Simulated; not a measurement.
The system is CoO, space group Fm-3m.

```cif
data_structure
_symmetry_space_group_name_H-M 'P 1'
_symmetry_Int_Tables_number 1
_cell_length_a 3.0144
_cell_length_b 3.0144
_cell_length_c 6.0288
_cell_angle_alpha 60.000
_cell_angle_beta 60.000
_cell_angle_gamma 60.000
_cell_volume 38.74
loop_
_atom_site_label
_atom_site_type_symbol
_atom_site_fract_x
_atom_site_fract_y
_atom_site_fract_z
_atom_site_occupancy
Co1 Co 0.00000 0.00000 0.00000 1
Co2 Co 0.00000 0.00000 0.50000 1
O3 O 0.50000 0.50000 0.25000 1
O4 O 0.50000 0.50000 0.75000 1
```

Level of theory: PBE with U = 3.5 eV on Co d; plane-wave spin-polarised DFT, collinear, default PAW files, self-consistent single point. Run with cutoff 420 eV, 10×10×5 k-mesh, Fermi-Dirac occupations, smearing width 0.1 eV, search for lower states off, initial order antiferro q=(0,0,1/2) +-, supercell matrix ([1, 0, 0], [0, 1, 0], [0, 0, 2]), starting moments 3 -3 0 0 μB. Functional: PBE with U = 3.5 eV on Co d. The cell is a database entry; whether it is the phase that this substance takes at low temperature was not checked, so the results belong to this structure alone. The program's own search for lower states was off in the run that this rests on. This state has no gap, for one spin at least. The orders may have ended in unlike orbital states under U, so the ranking may not be one of magnetic orders alone and the state may not be the lowest.

In doubt: warnings of the run leave room for a lower electronic state, so energies may not be the lowest and differences between runs may mislead.

Question: Give the site moment at this level of theory.

Opposed moments of equal size cancel, so the cell has no net moment. Symmetry leaves 2 kinds of site among the 4 atoms, and equivalent atoms carry values of equal size. Of the site moment by atom, the largest in size is 2.51 μB, on Co1.

Site moment by atom:

| atom | site moment (μB) |
| --- | --- |
| Co1 | 2.51 |
| Co2 | -2.51 |
| O3 | 0.00 |
| O4 | 0.00 |

[Logs and program files are shortened in this print: banners, set-up blocks, solver, clock and traceback lines can be left out without a mark of their own.]

Run time: 12 s on 2 threads of Arm Neoverse V1, shared host (SCF, PBE+U, spin-polarised, CoO, 4 atoms, k-mesh 10×10×5, cutoff 420 eV).

[Logs are printed without paths, hosts, clocks, repeated set-up lines and the standing remarks that a program may print on its own settings, such as how far it seeks lower states.]

[Hosts, paths, dates, database ids (printed as entryN), source tags and the programs' standing remarks are cut or masked in the printed files.]

[Where a cell is said to come from a database of computed structures, the database is the Materials Project.]
